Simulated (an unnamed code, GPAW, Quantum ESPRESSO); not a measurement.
# Bands by layer and vacuum level of the (100) face of NaBi (slab Na3Bi2), part 3 of 6

How far below the vacuum do the levels of the (100) face of NaBi (slab Na3Bi2) lie, and where along the normal do they sit? Spin–orbit coupling is left out of the bands unless a step names it.

unnamed code, Quantum ESPRESSO 7.5 and GPAW 26.7.0; DFT, LDA, plane-wave PAW, default files, scalar-relativistic (the session's first sound run).

So far, work function, upper face (eV): step 3 (relaxing the atoms) 2.66; step 4 (layer-resolved bands, DOS and potential) 2.64.

## Step 5: The same cell in Quantum ESPRESSO

This step: DFT, LDA, plane waves, JTH PAW datasets, scalar-relativistic (Quantum ESPRESSO 7.5).

The main run's cell is run in Quantum ESPRESSO, with other potentials, to see which digits hang on the program.

Input file scf.in:

```
&control
  calculation = 'scf'
  prefix = 'pes'
  outdir = './tmp'
  pseudo_dir = './pp'
  tprnfor = .true.
/
&system
  ibrav = 0
  nat = 5
  ntyp = 2
  ecutwfc = 45.0
  ecutrho = 360.0
  occupations = 'smearing'
  nbnd = 39
  smearing = 'fd'
  degauss = 0.00367
/
&electrons
  conv_thr = 3e-08
  mixing_beta = 0.3
  electron_maxstep = 120
  mixing_mode = 'local-TF'
/
ATOMIC_SPECIES
Na 22.9898 Na.LDA_PW-JTH.UPF
Bi 208.9804 Bi.LDA_PW-JTH.UPF
CELL_PARAMETERS angstrom
 3.405203620 0.000000000 0.000000000
 0.000000000 4.867138620 0.000000000
 0.000000000 0.000000000 22.810407240
ATOMIC_POSITIONS crystal
Na 0.500000000 0.500000000 0.634560039
Bi 1.000000000 1.000000000 0.572180883
Na 0.500000000 0.500000000 0.500000000
Bi 1.000000000 1.000000000 0.427819117
Na 0.500000000 0.500000000 0.365439961
K_POINTS automatic
12 8 1 0 0 0
```

Started as:

```sh
$ OMP_NUM_THREADS=1 mpirun -n 4 pw.x -nk 4 -in scf.in > scf.out
```

Output:

```text
Program PWSCF v.7.5 starts

     This program is part of the open-source Quantum ESPRESSO suite
     for quantum simulation of materials; please cite
         "P. Giannozzi et al., J. Phys.:Condens. Matter 21 395502 (2009);
         "P. Giannozzi et al., J. Phys.:Condens. Matter 29 465901 (2017);
         "P. Giannozzi et al., J. Chem. Phys. 152 154105 (2020);
          URL
     in publications or presentations arising from this work. More details at

     Parallel version (MPI & OpenMP), running on       4 processor cores
     Number of MPI processes:                 4
     Threads/MPI process:                     1

     MPI processes distributed on     1 nodes
     97861 MiB available memory on the printing compute node when the environment starts

     Current dimensions of program PWSCF are:
     Max number of different atomic species (ntypx) = 10
     Max number of k-points (npk) =  40000
     Max angular momentum in pseudopotentials (lmaxx) =  4
     file Na.LDA_PW-JTH.UPF: wavefunction(s)  2S 3S 2P 3P renormalized
     file Bi.LDA_PW-JTH.UPF: wavefunction(s)  6S 0S 6P 0P 5D 0D renormalized
     Message from routine setup:
     using ibrav=0 with symmetry is DISCOURAGED, use correct ibrav instead

     K-points division:     npool     =       4
     Subspace diagonalization in iterative solution of the eigenvalue problem:
     a serial algorithm will be used

     G-vector sticks info
     --------------------
     sticks:   dense  smooth     PW     G-vecs:    dense   smooth      PW
     Sum        1689     841    251               294301   103989   16799

     Using Slab Decomposition

     bravais-lattice index     =            0
     lattice parameter (alat)  =       6.4349  a.u.
     unit-cell volume          =    2551.2114 (a.u.)^3
     number of atoms/cell      =            5
     number of atomic types    =            2
     number of electrons       =        57.00
     number of Kohn-Sham states=           39
     kinetic-energy cutoff     =      45.0000  Ry
     charge density cutoff     =     360.0000  Ry
     scf convergence threshold =      3.0E-08
     mixing beta               =       0.3000
     number of iterations used =            8  local-TF  mixing
     Exchange-correlation= SLA PW NOGX NOGC
                           (   1   4   0   0   0   0   0)

     celldm(1)=   6.434902  celldm(2)=   0.000000  celldm(3)=   0.000000
     celldm(4)=   0.000000  celldm(5)=   0.000000  celldm(6)=   0.000000

     crystal axes: (cart. coord. in units of alat)
               a(1) = (   1.000000   0.000000   0.000000 )
               a(2) = (   0.000000   1.429324   0.000000 )
               a(3) = (   0.000000   0.000000   6.698691 )

     reciprocal axes: (cart. coord. in units 2 pi/alat)
               b(1) = (  1.000000  0.000000  0.000000 )
               b(2) = (  0.000000  0.699632  0.000000 )
               b(3) = (  0.000000  0.000000  0.149283 )

     PseudoPot. # 1 for Na read from file:
     ./pp/Na.LDA_PW-JTH.UPF
     Pseudo is Projector augmented-wave + core cor, Zval =  9.0
     Generated using ATOMPAW code
     Shape of augmentation charge: SINC**2
     Using radial grid of  969 points,  4 beta functions with:
                l(1) =   0
                l(2) =   0
                l(3) =   1
                l(4) =   1
     Q(r) pseudized with 0 coefficients

     PseudoPot. # 2 for Bi read from file:
     ./pp/Bi.LDA_PW-JTH.UPF
     Pseudo is Projector augmented-wave + core cor, Zval = 15.0
     Generated using ATOMPAW code
     Shape of augmentation charge: BESSEL
     Using radial grid of 1131 points,  6 beta functions with:
                l(1) =   0
                l(2) =   0
                l(3) =   1
                l(4) =   1
                l(5) =   2
                l(6) =   2
     Q(r) pseudized with 0 coefficients

     atomic species   valence    mass     pseudopotential
     Na                9.00    22.98980     Na( 1.00)
     Bi               15.00   208.98040     Bi( 1.00)

      8 Sym. Ops., with inversion, found

   Cartesian axes

     site n.     atom                  positions (alat units)
         1        Na     tau(   1) = (   0.5000000   0.7146619   4.2507217  )
         2        Bi     tau(   2) = (   1.0000000   1.4293238   3.8328630  )
         3        Na     tau(   3) = (   0.5000000   0.7146619   3.3493456  )
         4        Bi     tau(   4) = (   1.0000000   1.4293238   2.8658281  )
         5        Na     tau(   5) = (   0.5000000   0.7146619   2.4479694  )

     number of k points=    35  Fermi-Dirac smearing, width (Ry)=  0.0037
                       cart. coord. in units 2pi/alat
        k(    1) = (   0.0000000   0.0000000   0.0000000), wk =   0.0208333
        k(    2) = (   0.0000000   0.0874539   0.0000000), wk =   0.0416667
        k(    3) = (   0.0000000   0.1749079   0.0000000), wk =   0.0416667
        k(    4) = (   0.0000000   0.2623618   0.0000000), wk =   0.0416667
        k(    5) = (   0.0000000  -0.3498158   0.0000000), wk =   0.0208333
        k(    6) = (   0.0833333   0.0000000   0.0000000), wk =   0.0416667
        k(    7) = (   0.0833333   0.0874539   0.0000000), wk =   0.0833333
        k(    8) = (   0.0833333   0.1749079   0.0000000), wk =   0.0833333
        k(    9) = (   0.0833333   0.2623618   0.0000000), wk =   0.0833333
        k(   10) = (   0.0833333  -0.3498158   0.0000000), wk =   0.0416667
        k(   11) = (   0.1666667   0.0000000   0.0000000), wk =   0.0416667
        k(   12) = (   0.1666667   0.0874539   0.0000000), wk =   0.0833333
        k(   13) = (   0.1666667   0.1749079   0.0000000), wk =   0.0833333
        k(   14) = (   0.1666667   0.2623618   0.0000000), wk =   0.0833333
        k(   15) = (   0.1666667  -0.3498158   0.0000000), wk =   0.0416667
        k(   16) = (   0.2500000   0.0000000   0.0000000), wk =   0.0416667
[...]
k(   28) = (   0.4166667   0.1749079   0.0000000), wk =   0.0833333
        k(   29) = (   0.4166667   0.2623618   0.0000000), wk =   0.0833333
        k(   30) = (   0.4166667  -0.3498158   0.0000000), wk =   0.0416667
        k(   31) = (  -0.5000000   0.0000000   0.0000000), wk =   0.0208333
        k(   32) = (  -0.5000000   0.0874539   0.0000000), wk =   0.0416667
        k(   33) = (  -0.5000000   0.1749079   0.0000000), wk =   0.0416667
        k(   34) = (  -0.5000000   0.2623618   0.0000000), wk =   0.0416667
        k(   35) = (  -0.5000000  -0.3498158   0.0000000), wk =   0.0208333

     Dense  grid:   294301 G-vectors     FFT dimensions: (  40,  60, 270)

[...]
-51.7363 -51.7363 -51.3431 -24.2769 -24.2719 -24.2094 -24.2093 -24.2046
   -24.2045 -23.8708 -23.8294 -23.8193 -21.6476 -21.5855 -21.5085 -21.4698
   -21.4690 -21.4664 -21.4292 -21.4264 -21.4253 -21.3928 -10.9343 -10.0059
    -2.6403  -1.0266  -0.4371  -0.1089   0.8574   1.9786   2.3685   2.8295
     3.2551   3.9567   4.1963   4.5887   4.8684   5.4969   5.9597

          k = 0.0000 0.0875 0.0000 ( 12947 PWs)   bands (ev):

   -51.7363 -51.7363 -51.3431 -24.2768 -24.2718 -24.2094 -24.2094 -24.2048
   -24.2048 -23.8707 -23.8296 -23.8193 -21.6476 -21.5854 -21.5086 -21.4698
   -21.4697 -21.4658 -21.4291 -21.4266 -21.4253 -21.3923 -10.9086  -9.9848
    -2.5801  -1.6196  -0.7888  -0.1212   1.2890   2.4303   2.4637   3.3323
     3.4127   3.9839   4.2658   4.2830   4.9004   4.9621   5.4855

          k = 0.0000 0.1749 0.0000 ( 12968 PWs)   bands (ev):

   -51.7363 -51.7363 -51.3431 -24.2766 -24.2716 -24.2096 -24.2095 -24.2054
   -24.2052 -23.8706 -23.8301 -23.8194 -21.6475 -21.5852 -21.5087 -21.4712
   -21.4699 -21.4645 -21.4290 -21.4271 -21.4253 -21.3914 -10.8447  -9.9325
    -2.4747  -2.4177  -1.4983   0.0812   1.5622   2.5200   3.2780   3.6007
     3.9324   4.0517   4.0722   4.9497   4.9806   5.0832   5.1637

          k = 0.0000 0.2624 0.0000 ( 13016 PWs)   bands (ev):

   -51.7363 -51.7363 -51.3431 -24.2763 -24.2714 -24.2097 -24.2096 -24.2059
   -24.2058 -23.8704 -23.8306 -23.8196 -21.6475 -21.5850 -21.5089 -21.4727
   -21.4699 -21.4631 -21.4288 -21.4277 -21.4254 -21.3904 -10.7778  -9.8780
    -3.0641  -2.2383  -2.0302   0.3845   1.5335   2.3299   3.1150   3.9105
     4.1232   4.1237   4.6166   5.0024   5.0655   5.4160   5.7632

          k = 0.0000-0.3498 0.0000 ( 13008 PWs)   bands (ev):

[...]
4.0561   4.1539   4.8285   4.9484   4.9675   5.1023   5.7612

          k = 0.0833 0.0000 0.0000 ( 12935 PWs)   bands (ev):

[...]
3.0163   3.3441   3.9555   4.2903   4.6764   5.5716   6.0570

          k = 0.0833 0.0875 0.0000 ( 12947 PWs)   bands (ev):

[...]
3.4059   3.4221   4.0101   4.3514   4.3987   5.0509   5.5917

          k = 0.0833 0.1749 0.0000 ( 12986 PWs)   bands (ev):

[...]
3.7673   3.9622   4.0301   4.1908   5.0436   5.1723   5.3274

          k = 0.0833 0.2624 0.0000 ( 13007 PWs)   bands (ev):

[...]
3.9821   4.1210   4.2253   4.7022   5.0964   5.5424   5.8506

          k = 0.0833-0.3498 0.0000 ( 13028 PWs)   bands (ev):

[...]
4.0806   4.1412   4.1995   4.9246   5.0368   5.0557   5.8538

          k = 0.1667 0.0000 0.0000 ( 12970 PWs)   bands (ev):

[...]
2.7524   3.2901   3.6103   4.5400   4.9360   5.7956   6.2971

          k = 0.1667 0.0875 0.0000 ( 12979 PWs)   bands (ev):

[...]
2.8654   3.6870   3.8382   4.6025   4.6332   5.3002   5.8486

          k = 0.1667 0.1749 0.0000 ( 12977 PWs)   bands (ev):

[...]
3.6373   4.0038   4.2867   4.4318   5.2958   5.4215   5.5623

          k = 0.1667 0.2624 0.0000 ( 13002 PWs)   bands (ev):

[...]
3.4837   4.2615   4.4895   4.9490   5.3531   5.7969   6.0965

          k = 0.1667-0.3498 0.0000 ( 13002 PWs)   bands (ev):

[...]
3.6364   4.3824   4.3922   5.1923   5.3005   5.3175   6.1106

          k = 0.2500 0.0000 0.0000 ( 13024 PWs)   bands (ev):

[...]
3.1374   3.6411   4.0505   4.9495   5.3530   6.1688   6.2493

          k = 0.2500 0.0875 0.0000 ( 12991 PWs)   bands (ev):

[...]
k = 0.2500 0.1749 0.0000 ( 13011 PWs)   bands (ev):

[...]
k = 0.2500 0.2624 0.0000 ( 13001 PWs)   bands (ev):

[...]
k = 0.2500-0.3498 0.0000 ( 13016 PWs)   bands (ev):

[...]
k = 0.3333 0.0000 0.0000 ( 13060 PWs)   bands (ev):

[...]
k = 0.3333 0.0875 0.0000 ( 13033 PWs)   bands (ev):

[...]
k = 0.3333 0.1749 0.0000 ( 13003 PWs)   bands (ev):

[...]
k = 0.3333 0.2624 0.0000 ( 12996 PWs)   bands (ev):

[...]
k = 0.3333-0.3498 0.0000 ( 13028 PWs)   bands (ev):

[...]
k = 0.4167 0.0000 0.0000 ( 13034 PWs)   bands (ev):

[...]
k = 0.4167 0.0875 0.0000 ( 13024 PWs)   bands (ev):

[...]
k = 0.4167 0.1749 0.0000 ( 13036 PWs)   bands (ev):

[...]
4.0659   4.3992   4.7605   5.3335   5.3786   5.6970   6.1657

          k = 0.4167 0.2624 0.0000 ( 13022 PWs)   bands (ev):

[...]
3.7594   4.3860   4.4834   5.3777   5.4735   5.9987   6.4254

          k = 0.4167-0.3498 0.0000 ( 13018 PWs)   bands (ev):

[...]
3.5691   4.3549   4.4627   5.4874   5.6463   5.8306   6.5010

          k =-0.5000 0.0000 0.0000 ( 13018 PWs)   bands (ev):

[...]
3.8771   4.8227   4.8730   5.2282   5.4628   5.6458   5.7852

          k =-0.5000 0.0875 0.0000 ( 13028 PWs)   bands (ev):

[...]
4.0227   4.1786   5.0394   5.1244   5.3207   5.5795   6.0293

          k =-0.5000 0.1749 0.0000 ( 13050 PWs)   bands (ev):

[...]
3.8579   4.3291   4.6948   5.2084   5.6983   5.7587   6.3870

          k =-0.5000 0.2624 0.0000 ( 13022 PWs)   bands (ev):

   -51.7339 -51.7338 -51.3406 -24.2712 -24.2664 -24.2592 -24.2591 -24.1999
   -24.1999 -23.8701 -23.8653 -23.8244 -21.5731 -21.5352 -21.5266 -21.4931
   -21.4870 -21.4642 -21.4218 -21.4009 -21.3765 -21.3716  -9.2807  -8.3772
    -2.9573  -2.0499  -0.9583  -0.5036  -0.0014   2.4604   2.5073   3.4277
     3.9563   4.1511   4.9279   5.0089   5.5144   6.0325   6.3442

          k =-0.5000-0.3498 0.0000 ( 12988 PWs)   bands (ev):

   -51.7339 -51.7338 -51.3406 -24.2713 -24.2663 -24.2591 -24.2590 -24.2000
   -24.1998 -23.8701 -23.8653 -23.8245 -21.5728 -21.5351 -21.5265 -21.4938
   -21.4871 -21.4640 -21.4217 -21.4008 -21.3762 -21.3711  -9.2634  -8.3588
    -2.8944  -1.9991  -1.1426  -0.4548  -0.1869   2.2166   2.6261   3.2283
     4.0236   4.2430   4.8546   5.1958   5.3478   5.7596   6.4412

     the Fermi energy is     0.7982 ev

!    total energy              =   -2090.50294336 Ry
     total all-electron energy =     -2090.502943 Ry
     estimated scf accuracy    <       0.00000002 Ry
     smearing contrib. (-TS)   =      -0.00101353 Ry
     internal energy E=F+TS    =   -2090.50192983 Ry

     The total energy is F=E-TS. E is the sum of the following terms:
     one-electron contribution =   -2587.40784976 Ry
     hartree contribution      =    1293.77197586 Ry
     xc contribution           =     -74.11763657 Ry
     ewald contribution        =     802.98138214 Ry
     one-center paw contrib.   =   -1525.72980149 Ry

     convergence has been achieved in  17 iterations

     negative rho (up, down):  2.564E-04 0.000E+00

     Forces acting on atoms (cartesian axes, Ry/au):

     atom    1 type  1   force =     0.00000000    0.00000000    0.00022849
     atom    2 type  2   force =     0.00000000    0.00000000    0.00622165
     atom    3 type  1   force =     0.00000000    0.00000000    0.00000000
     atom    4 type  2   force =     0.00000000    0.00000000   -0.00622165
     atom    5 type  1   force =     0.00000000    0.00000000   -0.00022849

     Total force =     0.008805     Total SCF correction =     0.000380

     XML data file, charge density, pseudopotentials, collected wavefunctions

     Called by init_run:

     Called by electrons:

     Called by c_bands:

     Called by *egterg:

     Called by h_psi:

     General routines

     Parallel routines

=------------------------------------------------------------------------------=
   JOB DONE.
=------------------------------------------------------------------------------=
```

This step gave:

* free energy: -28442.7415 eV
* Fermi energy: 0.7982 eV

## Step 6: Quantum ESPRESSO: planar potential

pp.x writes the bare plus Hartree potential and average.x takes its planar mean, whose flat part in the vacuum is the vacuum level.

Input file pp.in:

```
&inputpp
  prefix = 'pes'
  outdir = './tmp'
  filplot = 'v.dat'
  plot_num = 11
/
```

Input file average.in:

```
1
v.dat
1.0
400
3
3.779
```

Started as:

```sh
$ OMP_NUM_THREADS=1 pp.x -in pp.in > pp.out
$ OMP_NUM_THREADS=1 average.x < average.in > average.out
```

Output:

```text
[banner, memory and clock lines left out]
Program POST-PROC v.7.5 starts

          URL

     ./tmp/pes.save/
     file Na.LDA_PW-JTH.UPF: wavefunction(s)  2S 3S 2P 3P renormalized
     file Bi.LDA_PW-JTH.UPF: wavefunction(s)  6S 0S 6P 0P 5D 0D renormalized

     IMPORTANT: XC functional enforced from input :
     Exchange-correlation= PW
                           (   1   4   0   0   0   0   0)
     Any further DFT definition will be discarded
     Please, verify this is what you really want

     G-vector sticks info

     negative rho (up, down):  2.564E-04 0.000E+00

     Calling punch_plot, plot_num =  11
     Writing data to file  v.dat
     Message from routine chdens:
     namelist plot not found or invalid, exiting
```

This step gave:

```
work function, upper face : 2.648 eV
work function, lower face : 2.648 eV
```

From the Fermi level. The planar mean, electrostatic potential by z:

```csv
z (Å),"planar mean, electrostatic potential (eV)"
0,2.65
1,2.65
2,2.65
3,2.65
4,2.65
5,2.63
6,2.53
7,2.01
8,0.179
9,-3.89
10,-9.44
11,-0.357
12,-1.05
13,-10.5
14,-2.14
15,0.416
16,2.18
17,2.57
18,2.63
19,2.65
20,2.65
21,2.65
22,2.65
```

(Part 3 of 6 ends here.)

[Logs are printed without paths, hosts, clocks, repeated set-up lines and the standing remarks that a program may print on its own settings, such as how far it seeks lower states.]

[Hosts, paths, dates, database ids (printed as entryN), source tags and the programs' standing remarks are cut or masked in the printed files.]

[Maps of the electrostatic potential energy from the unnamed code leave out the sawtooth potential of an applied field or a dipole correction, so their vacuum need not be flat; work functions include it.]
